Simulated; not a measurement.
# V_Ga (+1) in a 54-atom cell of GaN (F-43m), part 2 of 2

Aim: the structure, spin and electronic states of V_Ga in GaN (F-43m) with charge +1. The model is a cell of 54 host atoms with 1 Ga taken out.

Plane-wave PAW DFT, r2SCAN and HSE06; relaxation and single points of a defect supercell at fixed charge in a uniform background.

So far. Step 3 (Single point): The largest moments in the atoms' spheres: N35 0.62, N30 0.61, N18 0.61, N34 0.61, N53 0.08, N32 0.08 μB.

## Step 4: Single point on the relaxed structure, HSE06

Level of this step: plane-wave PAW DFT, HSE06; single point of a supercell at fixed charge in a uniform background; PAW set soft_1.

Exact exchange opens the gap and lessens the self-interaction that spreads bound carriers; this run is a single point, since a relaxation would cost many times more. This run also reports how far each state near the gap is spread, and the spin density at the nuclei.

qp1_M4.hybm/input.yaml

```yaml
crystal:
  checkpoint: "../qp1_M4.relax.run"
  host: checkpoint
total_charge: 1
basis:
  ecutwfc: 420
  xc_grid: 2
hamiltonian:
  xc: hse06
  pseudopotentials: { kind: paw, paw: { folder: soft_1 } }
kpoints:
  mp_grid: { grid: [2, 2, 2], shift: [0.5, 0.5, 0.5] }
magnetization:
  spin_polarized: true
  initial_magnetization: 4
  spin_locking: { lock_magnetization: hard }
scf:
  occupations: { method: fermi_dirac, width: 0.01 }
  max_iter: 60
output:
  forces: true
  charged_corrections:
    epsilon: 6.0
    static_epsilon: 10.56
    defect_position: [0.333333, 0.666667, 0.666667]
  eigenvalues: true
  eigenstates: { localisation: true }
  efg: {}
checkpoint:
  write: "../qp1_M4.hybm.run"
  compress: false
  write_wavefunctions: false
  write_every: 100000
```

Started as:

```console
$ dft run input.yaml --threads 32 --pin off --max-ram 84787MiB --backend cuda --events-out ev --progress --plain --runs-dir out --max-vram 78GiB
```

Numbers of over 12 decimals in the logs are rounded to 6 here.

What it wrote:

```text
[...]
Crystal: 53 atoms, lattice volume = 614.353 Å³
Basis set: ecut = 420 eV, 12039 PW (Γ), exchange–correlation on 128×128×128 points (8 copies of the dense FFT grid, shifted against one another)
Bands: 291, of which v1, the nominal top of the filled ones, is band 236 counted from 1 (235 counted from 0)
Symmetry: 1 space group operations
[...]
k-points: 4 of 8 (time reversal used)
[...]
Starting moments: Σ|m| = 4 μB on 4 of 53 sites
[...]
SCF iter   2: F=—  HF=-108754.512333 eV  |Δ(HF+E_count)|=    1.72e1  Δρ=3.30e-2 (↑2.90e-2 ↓3.30e-2)  dr2=1.37e1  dr2_m=4.48e-1  M=4.000 μB ∫|m|=4.320 μB  Hψ=5645
[...]
SCF iter  21: F=-108752.317035 eV  HF=-108752.317035 eV  |Δ(HF+E_count)|=  2.91e-11  Δρ=2.08e-7 (↑1.45e-7 ↓2.08e-7)  dr2=3.35e-10  dr2_m=1.07e-10  M=4.000 μB ∫|m|=4.333 μB sched 1.00e-12)  Hψ=4297
[...]
Absolute magnetization: 4.4627 μB (∫|ρ↑−ρ↓|, with the PAW one-centre terms)
[...]
Per-site moments (μB) at R_I (Å): [(0.000109873, 0.802129), (0.000577728, 0.802129), (0.000110719, 0.802443), [... 6 left out ...]
Free energy (F): -108764.595414 eV
Frozen-core exchange: fock
[...]
Internal energy: -108764.595414 eV  (E = F + TS)
E sigma→0 (E₀):  -108764.595414 eV
Fermi energy:    8.727506 (↑ 10.278908, ↓ 8.726538) eV
[...]
--- Forces (eV/Å), atoms counted from 1 ---
  atom   1  Ga     0.05174537     0.01053748    -0.02549245
  atom   2  N      0.01711403     0.00261453     0.04239820
  [... 2 atoms left out ...]
  atom   5  Ga     0.21784760    -0.19765787     0.19824115
  [... 1 atom left out ...]
  [... 47 more lines of this table ...]
  max |Σ_I F_I| component: 3.92e-6 eV/Å
[...]
E_corr1          = +0.407697  (monopole, q²α_M/2εL)
[...]
--- Band table (eV; the first three rows and the last of 8) ---
[...]
[key lines of the parts left out:]
Magnetization: 4.0000 μB (238.0000 up, 234.0000 down)
```

The job ended after 48 s (1 × NVIDIA GB200 with 32 threads of Arm Neoverse V2, shared host; peak memory 4 GiB).

Under HSE06 at a 2×2×2 shifted mesh the largest force component on this structure is 0.23 eV/Å, so it isn't at rest in these settings.

Under HSE06 at the first k-point of a 2×2×2 shifted mesh, the highest filled state is spin down, spread over 30 of 53 atoms, and the lowest empty one, 0.76 eV above it, is spin down, spread over 7 of 53 atoms.

The largest moments in the atoms' spheres: N35 0.64, N30 0.64, N34 0.64, N18 0.64, N49 0.07, N24 0.07 μB.

Contact couplings A = (2/3) μ0 ge μB gN μN ρs / (2S h), for each element's most abundant magnetic isotope:

```
atom  isotope  distance from the centre (Å)  contact spin density (e/Å³)  A (MHz)
Ga52     69Ga                          3.21                       -0.652    -26.0
Ga31     69Ga                          3.20                       -0.652    -26.0
Ga23     69Ga                          3.20                       -0.649    -25.9
Ga46     69Ga                          3.20                       -0.648    -25.8
Ga25     69Ga                          3.20                       -0.648    -25.8
```

From the caveats of place-levels on the HSE06 run of this state at a 2×2×2 shifted mesh, each cut to its opening words:

- charge +1 (4 μB): how wide its charge is, is not read beside other atoms or cores, and a band state would take no correction
- charge +1 (4 μB): its alignment with the host at atomic sites is doubtful: the mean over the far sites moves by -0.0810 eV from their farther parts to their nearer, more than [...]
- charge +1 (4 μB): the host's ions (past the first shell or, of a walk that freed a part, those that it held) aren't shown at rest: they stand up to 0.042 Å off their sites, 0.97 [...]
- charge +1 (4 μB): it set out from the moments of a save, which an earlier run chose
- charge +1 (4 μB): flagged: stability check not made

## Step 5: Summary of results

```yaml
charge: +1
total_moment: 4.00 μB, locked in the input
energy_gained_in_the_first_finished_relaxation_of_this_state_as_set_up: 2.22 eV, from the randomly displaced start
largest_displacement_from_the_ideal_sites_r2scan: 0.24 Å
atoms_nearest_to_the_centre_r2scan: N 2.18, N 2.18, N 2.18, N 2.19, Ga 3.20, Ga 3.20, Ga 3.20, Ga 3.20, Ga 3.20, Ga 3.20, Ga 3.20, Ga 3.20, Ga 3.20, Ga 3.20 Å
correction_by_place_levels_image_charge_and_alignment_hse06: -0.19 eV
states_at_the_filling_edge_r2scan_2x2x2_shifted_mesh: filled in part
largest_moment_in_an_atom_s_sphere_r2scan_2x2x2_shifted_mesh: 0.62 μB on N35, 2.2 Å from the centre; 3 others come within a tenth of that
highest_filled_state_at_the_first_k_point_hse06_2x2x2_shifted_mesh: spin down, spread over 30 of 53 atoms
lowest_empty_state_at_the_first_k_point_hse06_2x2x2_shifted_mesh: 0.76 eV above it, spin down, spread over 7 of 53 atoms
largest_moment_in_an_atom_s_sphere_hse06_2x2x2_shifted_mesh: 0.64 μB on N35, 2.2 Å from the centre; 3 others come within a tenth of that
```

**Reading.** At charge +1 the cell relaxes by 2.22 eV from its start (a figure that depends in part on that start) in its first finished relaxation; after the last one (r2SCAN) atoms stand up to 0.24 Å from the ideal sites; at the first k-point (HSE06, 2×2×2 shifted mesh) the highest filled state is spread over 30 of 53 atoms and the lowest empty one lies 0.76 eV above it. place-levels (HSE06) holds charge +1 at 4 μB (lowest), 2 μB (0.79 eV over the lowest) and 0 μB (1.82 eV over the lowest), and puts (+1/0) at 0.54 eV above the valence top, with a gap of 3.00 eV. The energy fell by 2.218 eV from the randomly displaced start; against the sites as typed, N35 ends farthest off, by 0.24 Å, once the mean shift is taken out. Under r2SCAN at a 2×2×2 shifted mesh, some levels at the filling edge are filled in part, under a smearing of 0.01 eV. Under r2SCAN at a 2×2×2 shifted mesh, the place-levels run that reads this state adds a band-filling term of -0.02 eV, which it does where it finds carriers beyond a band edge of the host. Limits (r2SCAN results): r2SCAN makes the gap too small and tends to spread out bound carriers.

[Logs are printed without paths, hosts, clocks, repeated set-up lines and the standing remarks that a program may print on its own settings, such as how far it seeks lower states.]

[Hosts, paths, dates, database ids (printed as entryN), source tags and the programs' standing remarks are cut or masked in the printed files.]

[A defect's name tells the site on which it was built; relaxed atoms can leave that site.]

[For some hosts the program warned that the k-mesh of the response run may be too coarse for force constants and the static dielectric constant; such warnings are not shown here.]
